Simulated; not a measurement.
## Si (Fd-3m): V_Si, q = 0

How does the lattice of Si (Fd-3m) respond to V_Si at charge 0, and which states lie at the filling edge? The model is a cell of 54 host atoms with 1 Si taken out.

Method: plane-wave PAW DFT, PBEsol; relaxation and single points of a defect supercell.

**1. The starting structure**

The cell holds 53 atoms: 53 Si. Its edges and angles: a = 11.527 Å, b = 11.527 Å, c = 11.527 Å, α = 60.0°, β = 60.0°, γ = 60.0°. It derives from Si (space group Fd-3m). Nearest the centre at fractional (0.500, 0.500, 0.500): Si25 at 2.35 Å, Si21 at 2.35 Å, Si9 at 2.35 Å, Si27 at 2.35 Å, Si39 at 3.84 Å, Si45 at 3.84 Å, Si33 at 3.84 Å, Si31 at 3.84 Å.

As a file:

```xyz
53
Lattice="0.0000 8.1506 8.1506 8.1506 0.0000 8.1506 8.1506 8.1506 0.0000" Properties=species:S:1:pos:R:3 pbc="T T T"
Si    4.0753    4.0753    4.0753
Si    2.7169    2.7169    2.7169
Si    6.7922    6.7922    4.0753
Si    5.4337    5.4337    2.7169
Si    9.5090    9.5090    4.0753
Si    8.1506    8.1506    2.7169
Si    6.7922    4.0753    6.7922
Si    5.4337    2.7169    5.4337
Si    9.5090    6.7922    6.7922
Si    8.1506    5.4337    5.4337
Si   12.2259    9.5090    6.7922
Si   10.8674    8.1506    5.4337
Si    9.5090    4.0753    9.5090
Si    8.1506    2.7169    8.1506
Si   12.2259    6.7922    9.5090
Si   10.8674    5.4337    8.1506
Si   14.9427    9.5090    9.5090
Si   13.5843    8.1506    8.1506
Si    4.0753    6.7922    6.7922
Si    2.7169    5.4337    5.4337
Si    6.7922    9.5090    6.7922
Si    5.4337    8.1506    5.4337
Si    9.5090   12.2259    6.7922
Si    8.1506   10.8674    5.4337
Si    6.7922    6.7922    9.5090
Si    5.4337    5.4337    8.1506
Si    9.5090    9.5090    9.5090
Si   12.2259   12.2259    9.5090
Si   10.8674   10.8674    8.1506
Si    9.5090    6.7922   12.2259
Si    8.1506    5.4337   10.8674
Si   12.2259    9.5090   12.2259
Si   10.8674    8.1506   10.8674
Si   14.9427   12.2259   12.2259
Si   13.5843   10.8674   10.8674
Si    4.0753    9.5090    9.5090
Si    2.7169    8.1506    8.1506
Si    6.7922   12.2259    9.5090
Si    5.4337   10.8674    8.1506
Si    9.5090   14.9427    9.5090
Si    8.1506   13.5843    8.1506
Si    6.7922    9.5090   12.2259
Si    5.4337    8.1506   10.8674
Si    9.5090   12.2259   12.2259
Si    8.1506   10.8674   10.8674
Si   12.2259   14.9427   12.2259
Si   10.8674   13.5843   10.8674
Si    9.5090    9.5090   14.9427
Si    8.1506    8.1506   13.5843
Si   12.2259   12.2259   14.9427
Si   10.8674   10.8674   13.5843
Si   14.9427   14.9427   14.9427
Si   13.5843   13.5843   13.5843
```

Screening for the image-charge correction: ε∞ = 13.29, ε0 = 13.29, computed on the host (DFPT, PBEsol).

The cell's shortest repeat is 11.5 Å.

The run is spin-polarised, with the moment locked to 2 μB.

**2. Relaxing the atoms, PBEsol**

Each atom starts 0.05 Å or so off its site in a random direction: a symmetric start keeps its symmetry, and would miss off-centre moves and Jahn–Teller distortions. Forces are taken at the zone centre alone. The moment is locked at 2 μB to get this spin state; other moments, where tried, are runs of their own.

q0_M2.relax/input.yaml

```yaml
crystal:
  lattice:
    - [0.0, 2.71686156, 2.71686156]
    - [2.71686156, 0.0, 2.71686156]
    - [2.71686156, 2.71686156, 0.0]
  atoms:
    - { symbol: Si, position: [0.75, 0.75, 0.75] }
    - { symbol: Si, position: [0.5, 0.5, 0.5] }
  supercell: [3, 3, 3]
  defects: [{ vacancy: 27 }]
basis:
  ecutwfc: 420
  xc_grid: 2
hamiltonian:
  xc: pbesol
kpoints:
  mp_grid: { grid: [1, 1, 1] }
magnetization:
  spin_polarized: true
  initial_magnetization: 2
  spin_locking: { lock_magnetization: hard }
scf:
  occupations: { method: fixed }
  max_iter: 60
output:
  forces: true
  charged_corrections: { epsilon: 13.29, static_epsilon: 13.29 }
relax:
  f_tol: 0.02
  max_steps: 80
  random_displacement: { amplitude: 0.05, seed: 6598 }
checkpoint:
  write: "../q0_M2.relax.run"
  compress: false
  write_wavefunctions: true
  write_every: 100000
```

Command:

```bash
dft run input.yaml --threads 4 --pin off --max-ram 6594MiB --backend cpu --events-out ev --progress --plain --runs-dir out
```

Numbers of over 12 decimals in the logs are rounded to 6 here.

The log of the run:

```text
[... repeated set-up lines and file paths are left out, and long positions are rounded to six places ...]
Engine: dft, aarch64-unknown-linux-gnu
Pseudopotentials: kind: paw
Pseudopotential: Si, paw, valence charge 4, recommended cutoff 420 eV (normal), Si.paw
Functional definition: PBEsol
  exchange = pbesol_x
  correlation = pbesol_c
Crystal: 53 atoms, lattice volume = 1082.920 Å³
Basis set: ecut = 420 eV, 21187 PW (Γ), exchange–correlation on 160×160×160 points (8 copies of the dense FFT grid, shifted against one another)
Bands: 160, of which v1, the nominal top of the filled ones, is band 106 counted from 1 (105 counted from 0)
Symmetry: 1 space group operations
k-points: 1
Non-local potential: Si, projectors of the file, l = 0: 2, l = 1: 2, l = 2: 2
PAW form: soft (Blöchl's): semilocal exchange-correlation on the pseudo side does not see the compensation charge
PAW frozen core: Si, regenerated for the run's functional, and the local potential with it (the file was generated under x = pbe(κ = 0.804, μ = 0.219515), c = pbe(β = 0.066725))
PAW one-centre angular grid: Si, 110 points (default); XC on 64 Gauss nodes
Initial density: superposition of atomic densities (chi_scale 0.1, normalization cell)
Starting moments: Σ|m| = 2 μB on 53 of 53 sites
Initial wavefunctions: pseudopotential atomic-orbital guess
Functional: x = pbesol(κ = 0.804, μ = 0.123457), c = pbesol(β = 0.046)
SCF iter   1: F=—  HF=-32926.641356 eV  |F-HF|=—  |Δ(HF+E_count)|=         —  Δρ=2.51e-2 (↑2.44e-2 ↓2.51e-2)  dr2=2.81e1  dr2_m=8.00e-3  M=2.000 μB ∫|m|=2.000 μB  β_m=0.30  ethr=3.10e-3  ⟨swp⟩=4.0  Hψ=1114  notcnv=0  defer=98
preconditioner: auto → Resta (q_TF=auto, 2.079 Å⁻¹)  ε∞=5.9  [insulator: Δε(μ)=0.036 eV  Ē_g=7.416 eV  n_scr=168 (ndim 8)  ℏωp=16.4 eV  f_vac=0.000  ε∞_Penn≈5.9]
spin=Collinear: Resta preconditioning applied to the charge; magnetization (m = ρ↑ − ρ↓) channel mixes plain (no charge-response kernel on spin).
SCF iter   2: F=—  HF=-32923.043183 eV  |F-HF|=—  |Δ(HF+E_count)|=    3.60e0  Δρ=1.85e-2 (↑1.81e-2 ↓1.85e-2)  dr2=1.43e1  dr2_m=1.42e-2  M=2.000 μB ∫|m|=2.005 μB  β_m=0.65  ethr=3.10e-3  ⟨swp⟩=1.5  Hψ=345  notcnv=0  defer=96
SCF iter   3: F=—  HF=-32919.152557 eV  |F-HF|=—  |Δ(HF+E_count)|=    3.89e0  Δρ=2.76e-3 (↑2.76e-3 ↓2.44e-3)  dr2=8.27e-1  dr2_m=4.46e-3  M=2.000 μB ∫|m|=2.170 μB  β_m=0.64  ethr=3.10e-3  ⟨swp⟩=2.0  Hψ=427  notcnv=0  defer=95
SCF iter   4: F=—  HF=-32919.096962 eV  |F-HF|=—  |Δ(HF+E_count)|=   5.56e-2  Δρ=1.25e-3 (↑1.25e-3 ↓1.02e-3)  dr2=9.03e-2  dr2_m=9.35e-4  M=2.000 μB ∫|m|=2.219 μB  β_m=0.80  ethr=3.90e-4  ⟨swp⟩=2.0  Hψ=341  notcnv=0  defer=102
SCF iter   5: F=—  HF=-32919.127738 eV  |F-HF|=—  |Δ(HF+E_count)|=   3.08e-2  Δρ=5.73e-4 (↑5.73e-4 ↓3.76e-4)  dr2=2.38e-2  dr2_m=3.12e-4  M=2.000 μB ∫|m|=2.221 μB  β_m=0.81  ethr=4.26e-5  ⟨swp⟩=2.5  Hψ=348  notcnv=0  defer=104
SCF iter   6: F=—  HF=-32919.132384 eV  |F-HF|=—  |Δ(HF+E_count)|=   4.65e-3  Δρ=2.09e-4 (↑2.09e-4 ↓1.25e-4)  dr2=3.82e-3  dr2_m=4.42e-5  M=2.000 μB ∫|m|=2.226 μB  β_m=0.76  ethr=1.12e-5  ⟨swp⟩=2.5  Hψ=334  notcnv=0  defer=104
SCF iter   7: F=—  HF=-32919.133064 eV  |F-HF|=—  |Δ(HF+E_count)|=   6.79e-4  Δρ=5.07e-5 (↑5.07e-5 ↓4.03e-5)  dr2=1.05e-4  dr2_m=2.39e-6  M=2.000 μB ∫|m|=2.230 μB  β_m=0.85  ethr=1.80e-6  ⟨swp⟩=1.5  Hψ=321  notcnv=0  defer=103
SCF iter   8: F=—  HF=-32919.133189 eV  |F-HF|=—  |Δ(HF+E_count)|=   1.26e-4  Δρ=1.55e-5 (↑1.55e-5 ↓1.20e-5)  dr2=2.01e-5  dr2_m=2.64e-7  M=2.000 μB ∫|m|=2.231 μB  β_m=0.81  ethr=4.97e-8  ⟨swp⟩=2.0  Hψ=440  notcnv=0  defer=104
SCF iter   9: F=—  HF=-32919.133194 eV  |F-HF|=—  |Δ(HF+E_count)|=   4.24e-6  Δρ=5.32e-6 (↑5.32e-6 ↓3.50e-6)  dr2=1.47e-6  dr2_m=7.08e-8  M=2.000 μB ∫|m|=2.232 μB  β_m=0.86  ethr=4.72e-9  ⟨swp⟩=4.0  Hψ=755  notcnv=0
SCF iter  10: F=-32919.133194 eV  HF=-32919.133194 eV  |F-HF|=1.96e-8  |Δ(HF+E_count)|=   5.62e-7  Δρ=1.73e-6 (↑1.73e-6 ↓1.16e-6)  dr2=1.47e-7  dr2_m=8.84e-9  M=2.000 μB ∫|m|=2.232 μB  ethr=6.94e-10  ⟨swp⟩=3.0  Hψ=624  notcnv=0
SCF 1 converged in 10 iterations: F = -32919.133194 eV  dr2 = 1.47e-7
  greatest PAW one-centre occupation: 0.675 electrons in one spin orbital (limit 2), on the Si atom at site 8 (counted from 0), in its partial waves of l = 0
relax step   1: F+E_penalty+E_count = -32919.13319419 eV  Δ(F+E_penalty+E_count) = +0.000e0 eV  max|allowed force component| = 1.245e0 eV/Å  Δτ_max = 0.0000 Å  (10 SCF iters, dr2 threshold 1.00e-5 eV, accepted)
[... the SCF cycles and remarks between the steps are left out from here to the last step ...]
relax step   2: F+E_penalty+E_count = -32920.08503082 eV  Δ(F+E_penalty+E_count) = -9.518e-1 eV  max|allowed force component| = 5.381e-1 eV/Å  Δτ_max = 0.1479 Å  (8 SCF iters, dr2 threshold 9.69e-5 eV, accepted)
relax step   3: F+E_penalty+E_count = -32920.23825604 eV  Δ(F+E_penalty+E_count) = -1.532e-1 eV  max|allowed force component| = 2.325e-1 eV/Å  Δτ_max = 0.2000 Å  (8 SCF iters, dr2 threshold 1.81e-5 eV, accepted)
relax step   4: F+E_penalty+E_count = -32920.29276412 eV  Δ(F+E_penalty+E_count) = -5.451e-2 eV  max|allowed force component| = 1.536e-1 eV/Å  Δτ_max = 0.2000 Å  (8 SCF iters, dr2 threshold 1.01e-5 eV, accepted)
relax step   5: F+E_penalty+E_count = -32920.31006063 eV  Δ(F+E_penalty+E_count) = -1.730e-2 eV  max|allowed force component| = 9.768e-2 eV/Å  Δτ_max = 0.2000 Å  (8 SCF iters, dr2 threshold 4.40e-6 eV, accepted)
relax step   6: F+E_penalty+E_count = -32920.31887155 eV  Δ(F+E_penalty+E_count) = -8.811e-3 eV  max|allowed force component| = 6.050e-2 eV/Å  Δτ_max = 0.0501 Å  (6 SCF iters, dr2 threshold 3.86e-6 eV, accepted)
relax step   7: F+E_penalty+E_count = -32920.28665234 eV  Δ(F+E_penalty+E_count) = +3.222e-2 eV  max|allowed force component| = 2.152e-1 eV/Å  Δτ_max = 0.2000 Å  (8 SCF iters, dr2 threshold 1.40e-6 eV, rejected (line search))
relax step   8: F+E_penalty+E_count = -32920.32160723 eV  Δ(F+E_penalty+E_count) = -2.736e-3 eV  max|allowed force component| = 3.167e-2 eV/Å  Δτ_max = 0.1000 Å  (9 SCF iters, accepted)
relax step   9: F+E_penalty+E_count = -32920.32244655 eV  Δ(F+E_penalty+E_count) = -8.393e-4 eV  max|allowed force component| = 2.307e-2 eV/Å  Δτ_max = 0.0199 Å  (7 SCF iters, accepted)
SCF iter   1: F=—  HF=-32920.322272 eV  |F-HF|=—  |Δ(HF+E_count)|=         —  Δρ=2.65e-4 (↑2.49e-4 ↓2.65e-4)  dr2=2.26e-3  dr2_m=2.03e-5  M=2.000 μB ∫|m|=2.179 μB  β_m=0.30  ethr=1.17e-5  ⟨swp⟩=5.5  Hψ=643  notcnv=0  defer=104
SCF iter   2: F=—  HF=-32920.322085 eV  |F-HF|=—  |Δ(HF+E_count)|=   1.87e-4  Δρ=1.94e-4 (↑1.81e-4 ↓1.94e-4)  dr2=1.13e-3  dr2_m=1.10e-5  M=2.000 μB ∫|m|=2.179 μB  β_m=0.65  ethr=1.07e-6  ⟨swp⟩=1.0  Hψ=336  notcnv=0  defer=102
SCF iter   3: F=—  HF=-32920.321872 eV  |F-HF|=—  |Δ(HF+E_count)|=   2.12e-4  Δρ=1.65e-5 (↑1.59e-5 ↓1.65e-5)  dr2=1.15e-5  dr2_m=3.01e-7  M=2.000 μB ∫|m|=2.179 μB  β_m=0.71  ethr=5.34e-7  ⟨swp⟩=2.0  Hψ=374  notcnv=0  defer=95
SCF iter   4: F=—  HF=-32920.322305 eV  |F-HF|=—  |Δ(HF+E_count)|=   4.33e-4  Δρ=5.32e-6 (↑4.85e-6 ↓5.32e-6)  dr2=1.08e-6  dr2_m=4.69e-8  M=2.000 μB ∫|m|=2.179 μB  β_m=0.82  ethr=5.43e-9  ⟨swp⟩=2.0  Hψ=435  notcnv=0  defer=95
SCF iter   5: F=—  HF=-32920.322305 eV  |F-HF|=—  |Δ(HF+E_count)|=   2.97e-7  Δρ=1.53e-6 (↑1.53e-6 ↓1.26e-6)  dr2=1.29e-7  dr2_m=6.29e-9  M=2.000 μB ∫|m|=2.179 μB  β_m=0.87  ethr=5.11e-10  ⟨swp⟩=2.0  Hψ=386  notcnv=0  defer=95
iter 6 did not close the SCF: its close was put off for a magnetic moment that had not settled (scf_convergence_deferred on its scf_iter line)
SCF iter   6: F=-32920.322305 eV  HF=-32920.322305 eV  |F-HF|=2.21e-9  |Δ(HF+E_count)|=   3.93e-8  Δρ=4.73e-7 (↑4.73e-7 ↓4.01e-7)  dr2=1.12e-8  dr2_m=6.55e-10  M=2.000 μB ∫|m|=2.179 μB  β_m=0.94  ethr=4.72e-11  ⟨swp⟩=4.0  Hψ=788  notcnv=0
SCF iter   7: F=-32920.322305 eV  HF=-32920.322305 eV  |F-HF|=2.84e-10  |Δ(HF+E_count)|=   6.25e-9  Δρ=1.05e-7 (↑1.05e-7 ↓1.00e-7)  dr2=1.14e-9  dr2_m=1.77e-11  M=2.000 μB ∫|m|=2.179 μB  ethr=5.30e-12  ⟨swp⟩=1.0  Hψ=764  notcnv=0
SCF 10 converged in 7 iterations: F = -32920.322305 eV  dr2 = 1.14e-9
relax step  10: F+E_penalty+E_count = -32920.32230548 eV  Δ(F+E_penalty+E_count) = +1.411e-4 eV  max|allowed force component| = 1.717e-2 eV/Å  Δτ_max = 0.0158 Å  (7 SCF iters, accepted)
NSCF: frozen V_eff on 1 k-points
the band table was solved once a step of the walk had ended and its energy, with any forces and stress, was formed, with the checks that follow a solve (1887 applications of the Hamiltonian). They found nothing against the state; [...]
SCF converged after 7 iterations
Stability checked in part: among states of this total moment the steps that led to this state did not find it unstable. No probe was made; neither looks for a lower state of another moment (fixed_total_moment; see scf.lower_state_search)
Magnetization: 2.0000 μB (107.0000 up, 105.0000 down)
Absolute magnetization: 2.1845 μB (∫|ρ↑−ρ↓|, with the PAW one-centre terms)
Spin contamination: 0.0070 ħ² per cell (⟨S²⟩ above its minimum at these occupations)
Per-site moments (μB) at R_I (Å): [(0.00397579, 0.969090), (0.00542945, 0.964444), (0.013958, 0.964437), [... 50 left out ...]
Free energy (F): -32920.322305 eV
Harris-Foulkes:  -32920.322305 eV  (|F-HF|=2.84e-10)
Internal energy: -32920.322305 eV  (E = F + TS)
E sigma→0 (E₀):  -32920.322305 eV
Fermi energy:    6.418151 (↑ 6.418151, ↓ 5.786988) eV
--- Per-component energies (eV) ---
  E_band       = 216.399594
  E_kinetic    = 2168.876521
  E_local      = -1714.976853  (includes V_loc(G=0)·N_el)
  E_nonlocal   = 1376.034049
  E_hartree    = 502.135238
  E_xc         = -2896.163222
  E_vxc        = -2480.741775  (∫ρ·V_xc dr)
  E_paw        = -26450.422088  (= ΣΔE_a)
  E_vpaw       = -137.063530  (= ΣTr[D̂ρ^β])
  E_aug_tail   = 0.000302  (compensation charges beyond the density's cutoff)
  E_ewald      = -5907.478967
  E_core_change = 1.672715  (= ΣΔE_core)
  E_smearing   = -0.000000  (= −TS)
  E_closure    = 0.000000  (closes the sum)
  Σ components = -32920.322305   (vs F -32920.322305, Δ=0.00e0)
--- Forces (eV/Å), atoms counted from 1 ---
  atom   1  Si    -0.00636056     0.00661650    -0.00059776
  atom   2  Si    -0.00859636    -0.00565718     0.00474867
  [... 6 atoms left out ...]
  atom   9  Si    -0.00311671     0.00109545     0.00362722
  [... 2 atoms left out ...]
  atom  12  Si    -0.00129467     0.00169118     0.00387662
  [... 8 atoms left out ...]
  atom  21  Si     0.00066843    -0.00438433    -0.00162514
  atom  22  Si    -0.00321825     0.00679799    -0.00106962
  [... 2 atoms left out ...]
  atom  25  Si    -0.00413744     0.00307299    -0.00833363
  atom  26  Si     0.00121996     0.00612700     0.01445032
  atom  27  Si    -0.00087974     0.00456221    -0.00621036
  [... 1 atom left out ...]
  atom  29  Si    -0.00715332    -0.00173058     0.01491163
  [... 1 atom left out ...]
  atom  31  Si    -0.00079371    -0.00667421     0.00639334
  [... 1 atom left out ...]
  atom  33  Si     0.00424467     0.00377816     0.00393087
  [... 20 atoms left out ...]
  max |Σ_I F_I| component: 4.44e-6 eV/Å
--- Band table (eV) ---
  k-point 0 ↑: bands = ["-5.9823", "-4.7268", "-4.7066", "-4.6575", [... 152 left out ...] "10.3290", "10.3426", "10.3623", "11.0501"]
  k-point 0 ↓: bands = ["-5.9441", "-4.6686", "-4.6543", "-4.6191", [... 152 left out ...] "10.3878", "10.4020", "10.4379", "11.1060"]
--- Relaxed structure (10 steps of the walk, 9 accepted, 0 SCFs on fresh bases) ---
  F+E_penalty+E_count = -32920.32230548 eV   max|allowed force component| = 1.717e-2 eV/Å
  atoms:
    - { symbol: Si, position: [0.251281, 0.251379, 0.248946] }
    - { symbol: Si, position: [0.167893, 0.167867, 0.166150] }
    [... 6 atoms left out ...]
    - { symbol: Si, position: [0.183387, 0.606381, 0.605403] }
    [... 2 atoms left out ...]
    - { symbol: Si, position: [0.164990, 0.496996, 0.840715] }
    [... 8 atoms left out ...]
    - { symbol: Si, position: [0.606769, 0.183958, 0.604893] }
    - { symbol: Si, position: [0.497618, 0.164737, 0.497664] }
    [... 2 atoms left out ...]
    - { symbol: Si, position: [0.587714, 0.587624, 0.240455] }
    - { symbol: Si, position: [0.499298, 0.499399, 0.169622] }
    - { symbol: Si, position: [0.587686, 0.587607, 0.584743] }
    [... 1 atom left out ...]
    - { symbol: Si, position: [0.499292, 0.499376, 0.832238] }
    [... 1 atom left out ...]
    - { symbol: Si, position: [0.499439, 0.833611, 0.169616] }
    [... 1 atom left out ...]
    - { symbol: Si, position: [0.499445, 0.833637, 0.497921] }
    [... 20 atoms left out ...]
```

The job ended after 80 s (4 threads of Arm Neoverse V2, shared host; peak memory 1.4 GiB).

The steps of the relaxation:

```csv
step,energy less that of the first step (eV),largest force component (eV/Å)
1,0.0000,1.2454
2,-0.9518,0.5381
3,-1.1051,0.2325
4,-1.1596,0.1536
5,-1.1769,0.0977
6,-1.1857,0.0605
7,-1.1535,0.2152
8,-1.1884,0.0317
9,-1.1893,0.0231
10,-1.1891,0.0172
```

Relaxation step 7 was tried and not accepted.

The atoms that moved most (Å, from the sites as typed, ahead of the random displacement, the mean shift of all atoms taken out):

```
atom      dx      dy      dz  length
 Si9   0.365  -0.365  -0.353   0.625
Si21  -0.365   0.365  -0.345   0.621
Si25  -0.045  -0.044   0.073   0.097
Si27   0.044   0.045   0.073   0.096
Si39  -0.020   0.019   0.074   0.079
Si16   0.027  -0.027   0.058   0.070
Si12   0.033   0.045  -0.036   0.066
Si10  -0.044  -0.033  -0.036   0.066
```

The largest force component ends at 0.0172 eV/Å, within the tolerance of 0.02 eV/Å. The energy fell by 1.19 eV, counted from the randomly displaced start.

The atoms nearest to the centre after the run:

| atom | distance (Å) |
| --- | --- |
| Si25 | 2.443 |
| Si27 | 2.447 |
| Si21 | 2.974 |
| Si9 | 2.980 |
| Si26 | 3.816 |
| Si29 | 3.822 |
| Si31 | 3.827 |
| Si33 | 3.831 |
| Si43 | 3.833 |
| Si45 | 3.836 |
| Si39 | 3.870 |
| Si16 | 3.882 |

(Continued in part 2 of 2.)

[Logs are printed without paths, hosts, clocks, repeated set-up lines and the standing remarks that a program may print on its own settings, such as how far it seeks lower states.]

[Hosts, paths, dates, database ids (printed as entryN), source tags and the programs' standing remarks are cut or masked in the printed files.]

[A defect's name tells the site on which it was built; relaxed atoms can leave that site.]

[For some hosts the program warned that the k-mesh of the response run may be too coarse for force constants and the static dielectric constant; such warnings are not shown here.]
